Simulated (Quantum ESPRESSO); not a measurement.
# The valence band of TiS2 as photoemission sees it, part 12 of 22

Wanted: projected DOS of TiS2, weighted into photoemission and X-ray emission spectra, at several levels of theory.

Quantum ESPRESSO 7.5; DFT, PBE, plane waves, ultrasoft GBRV pseudopotentials, scalar-relativistic (the session's first sound run).

So far. Step 9 (With a Hubbard U: bands): The path shows an indirect gap of 0.53 eV (valence top at Γ, conduction bottom at L). The least direct gap is 0.99 eV. Step 10 (With PBEsol: self-consistent run): The run ends at a pressure of -3.58 GPa, with forces up to 0.29 eV/Å.

The database entry behind the starting cell is an old determination (1949), so it need not match the best structure at ambient conditions.

### 13. With PBEsol: bands

Level of this step: DFT, PBEsol, plane waves, ultrasoft GBRV pseudopotentials, scalar-relativistic (Quantum ESPRESSO).

The bands are solved at chosen points on the fixed potential.

The input, bands.in:

```
&control
  calculation = 'bands'
  prefix = 'pes'
  outdir = './tmp'
  pseudo_dir = './pp'
  verbosity = 'high'
/
&system
  ibrav = 0
  nat = 3
  ntyp = 2
  ecutwfc = 40.0
  ecutrho = 200.0
  occupations = 'smearing'
  nbnd = 22
  smearing = 'fd'
  degauss = 0.00147
/
&electrons
  conv_thr = 1.8e-08
  mixing_beta = 0.5
  electron_maxstep = 120
  diago_full_acc = .true.
/
ATOMIC_SPECIES
Ti 47.8670 ti_pbesol_v1.4.uspp.F.UPF
S 32.0600 s_pbesol_v1.4.uspp.F.UPF
CELL_PARAMETERS angstrom
 3.412000000 0.000000000 0.000000000
 -1.706000000 2.954878678 0.000000000
 0.000000000 0.000000000 5.695000000
ATOMIC_POSITIONS crystal
Ti 0.000000000 0.000000000 0.000000000
S 0.666666667 0.333333333 0.750000000
S 0.333333333 0.666666667 0.250000000
K_POINTS crystal
93
 0.00000000 0.00000000 0.00000000 1
 0.05000000 0.00000000 0.00000000 1
 0.10000000 0.00000000 0.00000000 1
 0.15000000 0.00000000 0.00000000 1
 0.20000000 0.00000000 0.00000000 1
 0.25000000 0.00000000 0.00000000 1
 ! [... 85 more points ...]
 0.33333300 0.33333300 0.05000000 1
 0.33333300 0.33333300 0.00000000 1
```

Launch:

```console
$ OMP_NUM_THREADS=1 mpirun -n 4 pw.x -nk 4 -in bands.in > bands.out
```

What it wrote:

```text
[banner, memory and clock lines left out]
Program PWSCF v.7.5 starts

          URL

     Atomic positions and unit cell read from directory:
     ./tmp/pes.save/

     Message from routine setup:
     using ibrav=0 with symmetry is DISCOURAGED, use correct ibrav instead

     G-vector sticks info

     bravais-lattice index     =            0
     lattice parameter (alat)  =       6.4477  a.u.
     unit-cell volume          =     387.4708 (a.u.)^3
     number of atoms/cell      =            3
     number of atomic types    =            2
     number of electrons       =        24.00
     number of Kohn-Sham states=           22
     kinetic-energy cutoff     =      40.0000  Ry
     charge density cutoff     =     200.0000  Ry
     Exchange-correlation= SLA  PW   PSX  PSC
                           (   1   4  10   8   0   0   0)

     celldm(1)=   6.447746  celldm(2)=   0.000000  celldm(3)=   0.000000
     celldm(4)=   0.000000  celldm(5)=   0.000000  celldm(6)=   0.000000

     crystal axes: (cart. coord. in units of alat)
               a(1) = (   1.000000   0.000000   0.000000 )
               a(2) = (  -0.500000   0.866025   0.000000 )
               a(3) = (   0.000000   0.000000   1.669109 )

     reciprocal axes: (cart. coord. in units 2 pi/alat)
               b(1) = (  1.000000  0.577350 -0.000000 )
               b(2) = (  0.000000  1.154701  0.000000 )
               b(3) = (  0.000000 -0.000000  0.599122 )

     PseudoPot. # 1 for Ti read from file:
     ./pp/ti_pbesol_v1.4.uspp.F.UPF
     Pseudo is Ultrasoft + core correction, Zval = 12.0
     Generated by new atomic code, or converted to UPF format
     Using radial grid of  851 points,  6 beta functions with:
                l(1) =   0
                l(2) =   0
                l(3) =   1
                l(4) =   1
                l(5) =   2
                l(6) =   2
     Q(r) pseudized with  6 coefficients,  rinner =    1.000   1.000   1.000
                                                       1.000   1.000

     PseudoPot. # 2 for S  read from file:
     ./pp/s_pbesol_v1.4.uspp.F.UPF
     Pseudo is Ultrasoft + core correction, Zval =  6.0
     Generated by new atomic code, or converted to UPF format
     Using radial grid of  907 points,  6 beta functions with:
                l(1) =   0
                l(2) =   0
                l(3) =   1
                l(4) =   1
                l(5) =   2
                l(6) =   2
     Q(r) pseudized with  8 coefficients,  rinner =    1.300   1.300   1.300
                                                       1.300   1.300

     atomic species   valence    mass     pseudopotential
     Ti               12.00    47.86700     Ti( 1.00)
     S                 6.00    32.06000     S ( 1.00)

     12 Sym. Ops., with inversion, found

                                    s                        frac. trans.

      isym =  1     identity

 cryst.   s( 1) = (     1          0          0      )
                  (     0          1          0      )
                  (     0          0          1      )

 cart.    s( 1) = (  1.0000000  0.0000000  0.0000000 )
                  (  0.0000000  1.0000000  0.0000000 )
                  (  0.0000000  0.0000000  1.0000000 )

      isym =  2     180 deg rotation - cart. axis [1,0,0]

 cryst.   s( 2) = (     1          0          0      )
                  (    -1         -1          0      )
                  (     0          0         -1      )

 cart.    s( 2) = (  1.0000000  0.0000000  0.0000000 )
                  (  0.0000000 -1.0000000  0.0000000 )
                  (  0.0000000  0.0000000 -1.0000000 )

      isym =  3     120 deg rotation - cryst. axis [0,0,1]

 cryst.   s( 3) = (     0          1          0      )
                  (    -1         -1          0      )
                  (     0          0          1      )

 cart.    s( 3) = ( -0.5000000 -0.8660254  0.0000000 )
                  (  0.8660254 -0.5000000  0.0000000 )
                  (  0.0000000  0.0000000  1.0000000 )

      isym =  4     120 deg rotation - cryst. axis [0,0,-1]

 cryst.   s( 4) = (    -1         -1          0      )
                  (     1          0          0      )
                  (     0          0          1      )

 cart.    s( 4) = ( -0.5000000  0.8660254  0.0000000 )
                  ( -0.8660254 -0.5000000  0.0000000 )
                  (  0.0000000  0.0000000  1.0000000 )

      isym =  5     180 deg rotation - cryst. axis [0,1,0]

 cryst.   s( 5) = (    -1         -1          0      )
[...]
cart.    s( 5) = ( -0.5000000 -0.8660254  0.0000000 )
[...]
isym =  6     180 deg rotation - cryst. axis [1,1,0]

 cryst.   s( 6) = (     0          1          0      )
[...]
cart.    s( 6) = ( -0.5000000  0.8660254  0.0000000 )
[...]
isym =  7     inversion

 cryst.   s( 7) = (    -1          0          0      )
[...]
cart.    s( 7) = ( -1.0000000  0.0000000  0.0000000 )
[...]
isym =  8     inv. 180 deg rotation - cart. axis [1,0,0]

 cryst.   s( 8) = (    -1          0          0      )
[...]
cart.    s( 8) = ( -1.0000000  0.0000000  0.0000000 )
[...]
isym =  9     inv. 120 deg rotation - cryst. axis [0,0,1]

 cryst.   s( 9) = (     0         -1          0      )
[...]
cart.    s( 9) = (  0.5000000  0.8660254  0.0000000 )
[...]
isym = 10     inv. 120 deg rotation - cryst. axis [0,0,-1]

 cryst.   s(10) = (     1          1          0      )
[...]
cart.    s(10) = (  0.5000000 -0.8660254  0.0000000 )
[...]
isym = 11     inv. 180 deg rotation - cryst. axis [0,1,0]

 cryst.   s(11) = (     1          1          0      )
                  (     0         -1          0      )
                  (     0          0          1      )

 cart.    s(11) = (  0.5000000  0.8660254  0.0000000 )
                  (  0.8660254 -0.5000000  0.0000000 )
                  (  0.0000000  0.0000000  1.0000000 )

      isym = 12     inv. 180 deg rotation - cryst. axis [1,1,0]

 cryst.   s(12) = (     0         -1          0      )
                  (    -1          0          0      )
                  (     0          0          1      )

 cart.    s(12) = (  0.5000000 -0.8660254  0.0000000 )
                  ( -0.8660254 -0.5000000  0.0000000 )
                  (  0.0000000  0.0000000  1.0000000 )

   Cartesian axes

     site n.     atom                  positions (alat units)
         1        Ti     tau(   1) = (   0.0000000   0.0000000   0.0000000  )
[...]
k(   90) = (   0.3333330   0.3333330   0.1500000), wk =   0.0215054
        k(   91) = (   0.3333330   0.3333330   0.1000000), wk =   0.0215054
        k(   92) = (   0.3333330   0.3333330   0.0500000), wk =   0.0215054
        k(   93) = (   0.3333330   0.3333330   0.0000000), wk =   0.0215054

     Dense  grid:    18571 G-vectors     FFT dimensions: (  30,  30,  50)

     Smooth grid:    13225 G-vectors     FFT dimensions: (  25,  25,  45)

     Dynamical RAM for                 wfc:       0.56 MB

     Dynamical RAM for     wfc (w. buffer):       0.56 MB

     Dynamical RAM for           str. fact:       0.57 MB

     Dynamical RAM for           local pot:       0.00 MB

     Dynamical RAM for          nlocal pot:       1.36 MB

     Dynamical RAM for                qrad:       2.27 MB

     Dynamical RAM for          rho,v,vnew:       1.88 MB

     Dynamical RAM for           G-vectors:       1.16 MB

     Dynamical RAM for          h,s,v(r/c):       0.09 MB

     Dynamical RAM for          <psi|beta>:       0.02 MB

     Dynamical RAM for                 psi:       1.11 MB

     Dynamical RAM for                hpsi:       1.11 MB

     Dynamical RAM for                spsi:       1.11 MB

     Dynamical RAM for      wfcinit/wfcrot:       1.12 MB

     Dynamical RAM for           addusdens:      13.53 MB

     Check: negative core charge=   -0.000003

     The potential is recalculated from file :
     ./tmp/pes.save/charge-density

     negative rho (up, down):  1.479E-03 0.000E+00
     Starting wfcs are   18 randomized atomic wfcs +    4 random wfcs

     Band Structure Calculation
     Davidson diagonalization with overlap

     Computing kpt #:     1  of    24 on this pool

     Computing kpt #:     2  of    24 on this pool

     Computing kpt #:     3  of    24 on this pool

     Computing kpt #:     4  of    24 on this pool

     Computing kpt #:     5  of    24 on this pool

     Computing kpt #:     6  of    24 on this pool

     Computing kpt #:     7  of    24 on this pool

     Computing kpt #:     8  of    24 on this pool

     Computing kpt #:     9  of    24 on this pool

     Computing kpt #:    10  of    24 on this pool

     Computing kpt #:    11  of    24 on this pool

     Computing kpt #:    12  of    24 on this pool

     Computing kpt #:    13  of    24 on this pool

     Computing kpt #:    14  of    24 on this pool

     Computing kpt #:    15  of    24 on this pool

     Computing kpt #:    16  of    24 on this pool

     Computing kpt #:    17  of    24 on this pool

     Computing kpt #:    18  of    24 on this pool

     Computing kpt #:    19  of    24 on this pool

     Computing kpt #:    20  of    24 on this pool

     Computing kpt #:    21  of    24 on this pool

     Computing kpt #:    22  of    24 on this pool

     Computing kpt #:    23  of    24 on this pool

     Computing kpt #:    24  of    24 on this pool

     ethr =  7.50E-11,  avg # of iterations = 50.1

     End of band structure calculation

          k = 0.0000 0.0000 0.0000 (  1677 PWs)   bands (ev):

   -49.6570 -25.9921 -25.9460 -25.9460  -6.0189  -4.3114   2.3457   4.9664
     4.9664   7.7211   7.8213   7.8213   8.2033   8.2033   8.6053  11.1973
    11.1973  13.6491  14.4060  17.1962  17.1962  19.0110

          k = 0.0500 0.0289 0.0000 (  1675 PWs)   bands (ev):

   -49.6567 -25.9914 -25.9492 -25.9467  -5.9890  -4.3049   2.3828   4.9067
     4.9775   7.4879   7.6138   7.7266   8.3219   8.3990   8.6668  11.1143
    11.1829  13.8474  14.5421  17.1225  17.3044  19.0254

          k = 0.1000 0.0577 0.0000 (  1683 PWs)   bands (ev):

   -49.6558 -25.9896 -25.9586 -25.9488  -5.9004  -4.2862   2.4929   4.7480
     5.0086   6.8850   7.2961   7.7056   8.3491   8.6779   8.8285  10.9659
    11.1524  14.3194  14.9131  16.9558  17.6151  19.0231

          k = 0.1500 0.0866 0.0000 (  1671 PWs)   bands (ev):

   -49.6545 -25.9868 -25.9733 -25.9522  -5.7573  -4.2574   2.6719   4.5331
     5.0536   6.1879   6.9889   7.5828   8.3009   8.9119   9.0004  10.8989
    11.1354  14.8290  15.4120  16.8428  18.0829  18.3882

          k = 0.2000 0.1155 0.0000 (  1669 PWs)   bands (ev):

   -49.6528 -25.9919 -25.9829 -25.9564  -5.5666  -4.2219   2.9126   4.2984
     5.1025   5.4715   6.7173   7.3190   8.2285   9.0744   9.1620  10.9632
    11.1590  15.1225  15.8450  17.0040  17.4723  18.3738

          k = 0.2500 0.1443 0.0000 (  1661 PWs)   bands (ev):

   -49.6509 -26.0121 -25.9789 -25.9610  -5.3388  -4.1847   3.2020   4.0507
     4.8125   5.1427   6.4962   6.9425   8.1503   9.1663   9.3148  11.1150
    11.2286  15.1078  15.9739  16.6849  17.5224  18.2292

          k = 0.3000 0.1732 0.0000 (  1655 PWs)   bands (ev):

   -49.6490 -26.0323 -25.9749 -25.9656  -5.0883  -4.1520   3.4899   3.7582
     4.3376   5.1628   6.3346   6.5102   8.0758   9.2089   9.4523  11.2742
    11.3267  14.9506  15.6890  16.2031  17.9543  18.1915

          k = 0.3500 0.2021 0.0000 (  1651 PWs)   bands (ev):

   -49.6473 -26.0505 -25.9712 -25.9698  -4.8338  -4.1317   3.2340   3.9108
     4.1236   5.1590   6.0717   6.2323   8.0111   9.2270   9.5596  11.3774
    11.4278  14.7847  15.2539  15.9718  17.5602  18.2740

          k = 0.4000 0.2309 0.0000 (  1640 PWs)   bands (ev):

[...]
11.5115  14.6141  14.9907  15.8324  17.2533  18.1891

          k = 0.4500 0.2598 0.0000 (  1634 PWs)   bands (ev):

[...]
11.5656  14.4370  14.9349  15.7589  17.0591  18.0463

          k = 0.5000 0.2887 0.0000 (  1638 PWs)   bands (ev):

[...]
11.5841  14.3647  14.9366  15.7371  16.9927  17.9814

          k = 0.4833 0.3175 0.0000 (  1626 PWs)   bands (ev):

[...]
11.5344  14.4456  14.9573  15.7043  17.0295  17.9997

          k = 0.4667 0.3464 0.0000 (  1638 PWs)   bands (ev):

[...]
11.4040  14.6683  14.9897  15.6563  17.1197  18.0540

          k = 0.4500 0.3753 0.0000 (  1642 PWs)   bands (ev):

[...]
11.3404  14.9508  14.9899  15.7139  17.2268  18.1433

          k = 0.4333 0.4041 0.0000 (  1644 PWs)   bands (ev):

[...]
11.2834  14.8164  15.3682  15.9277  17.3254  18.2648

          k = 0.4167 0.4330 0.0000 (  1644 PWs)   bands (ev):

[...]
11.2087  14.6460  15.7676  16.2482  17.4034  18.4131

[...]
k = 0.3333 0.5773 0.2097 (  1650 PWs)   bands (ev):

[...]
11.2409  15.4111  15.6967  15.6967  17.6338  18.7458

          k = 0.3333 0.5773 0.1797 (  1644 PWs)   bands (ev):

[...]
11.1433  15.1191  15.9191  15.9191  17.8199  18.7246

          k = 0.3333 0.5773 0.1498 (  1653 PWs)   bands (ev):

[...]
11.0380  14.8499  16.1739  16.1739  17.9670  18.6988

          k = 0.3333 0.5773 0.1198 (  1650 PWs)   bands (ev):

[...]
10.9342  14.6153  16.4425  16.4425  18.0797  18.6692

          k = 0.3333 0.5773 0.0899 (  1665 PWs)   bands (ev):

   -49.6432 -26.0368 -26.0368 -25.9628  -4.1093  -4.1093   3.4834   3.5350
     3.5350   5.1916   5.1916   5.2663   8.8631   9.4263   9.4263  10.8404
    10.8404  14.4239  16.7026  16.7026  18.1639  18.6366

          k = 0.3333 0.5773 0.0599 (  1650 PWs)   bands (ev):

   -49.6432 -26.0368 -26.0368 -25.9627  -4.1098  -4.1098   3.4461   3.5734
     3.5734   5.1362   5.1362   5.3316   8.8607   9.4688   9.4688  10.7648
    10.7648  14.2824  16.9272  16.9272  18.2234  18.6039

          k = 0.3333 0.5773 0.0300 (  1662 PWs)   bands (ev):

   -49.6432 -26.0368 -26.0368 -25.9627  -4.1101  -4.1101   3.4233   3.5994
     3.5994   5.0993   5.0993   5.3726   8.8591   9.4979   9.4979  10.7154
    10.7154  14.1955  17.0836  17.0836  18.2591  18.5773

          k = 0.3333 0.5773 0.0000 (  1668 PWs)   bands (ev):

   -49.6432 -26.0368 -26.0368 -25.9627  -4.1102  -4.1102   3.4156   3.6087
     3.6087   5.0863   5.0863   5.3865   8.8586   9.5083   9.5083  10.6981
    10.6981  14.1662  17.1404  17.1404  18.2711  18.5667

     XML data file, pseudopotentials, collected wavefunctions

                                        0.00s GPU  (    1323 calls)
```

Elapsed: 9.3 s, on 4 MPI ranks of Intel Xeon Platinum 8488C (Sapphire Rapids), shared host.

The electronic bands at the labelled points (eV, zero at the Fermi level; # counts the bands kept):

| point | #5 | #6 | #7 | #8 | #9 | #10 | #11 | #12 |
| --- | --- | --- | --- | --- | --- | --- | --- | --- |
| Γ | -2.76 | 0.00 | 0.10 | 0.10 | 0.48 | 0.48 | 0.88 | 3.48 |
| halfway | -2.91 | -2.58 | -1.23 | -0.78 | 0.43 | 1.44 | 1.59 | 3.39 |
| M | -2.91 | -2.66 | -2.61 | -1.57 | 0.20 | 1.52 | 1.92 | 3.69 |
| halfway | -2.98 | -2.87 | -2.60 | -2.27 | 0.90 | 1.58 | 1.83 | 3.17 |
| K | -4.11 | -2.64 | -2.64 | -2.34 | 1.14 | 1.79 | 1.79 | 2.98 |
| halfway | -3.29 | -2.61 | -1.99 | -0.90 | 0.69 | 1.53 | 1.73 | 2.85 |
| Γ | -2.76 | 0.00 | 0.10 | 0.10 | 0.48 | 0.48 | 0.88 | 3.48 |
| halfway | -2.73 | -1.19 | 0.01 | 0.01 | 0.47 | 0.47 | 1.32 | 3.63 |
| A | -2.71 | -2.47 | -0.08 | -0.08 | 0.46 | 0.46 | 1.49 | 3.78 |
| halfway | -2.63 | -2.61 | -1.34 | -1.19 | 0.41 | 1.52 | 1.95 | 2.91 |
| L | -2.80 | -2.79 | -1.24 | -1.24 | -0.08 | 1.52 | 1.89 | 3.38 |
| halfway | -2.94 | -2.94 | -2.15 | -1.63 | 0.58 | 1.58 | 1.72 | 3.17 |
| H | -3.84 | -3.04 | -2.18 | -2.18 | 1.16 | 1.46 | 1.46 | 3.67 |
| halfway | -2.73 | -2.35 | -2.06 | -1.31 | 0.89 | 1.21 | 1.99 | 3.01 |
| A | -2.71 | -2.47 | -0.08 | -0.08 | 0.46 | 0.46 | 1.49 | 3.78 |
| jump to L | -2.80 | -2.79 | -1.24 | -1.24 | -0.08 | 1.52 | 1.89 | 3.38 |
| halfway | -2.89 | -2.71 | -1.88 | -1.40 | 0.11 | 1.52 | 1.91 | 3.61 |
| M | -2.91 | -2.66 | -2.61 | -1.57 | 0.20 | 1.52 | 1.92 | 3.69 |
| jump to H | -3.84 | -3.04 | -2.18 | -2.18 | 1.16 | 1.46 | 1.46 | 3.67 |
| halfway | -4.13 | -2.64 | -2.39 | -2.39 | 1.15 | 1.60 | 1.60 | 3.32 |
| K | -4.11 | -2.64 | -2.64 | -2.34 | 1.14 | 1.79 | 1.79 | 2.98 |

Of the bands kept, 3 cross the Fermi level on this path.

(Continued in part 13 of 22.)

[Logs are printed without paths, hosts, clocks, repeated set-up lines and the standing remarks that a program may print on its own settings, such as how far it seeks lower states.]

[Hosts, paths, dates, database ids (printed as entryN), source tags and the programs' standing remarks are cut or masked in the printed files.]

[Maps of the electrostatic potential energy from the unnamed code leave out the sawtooth potential of an applied field or a dipole correction, so their vacuum need not be flat; work functions include it.]

[Peak lists hold at most the 14 tallest peaks of each spectrum; further lines can be left out.]
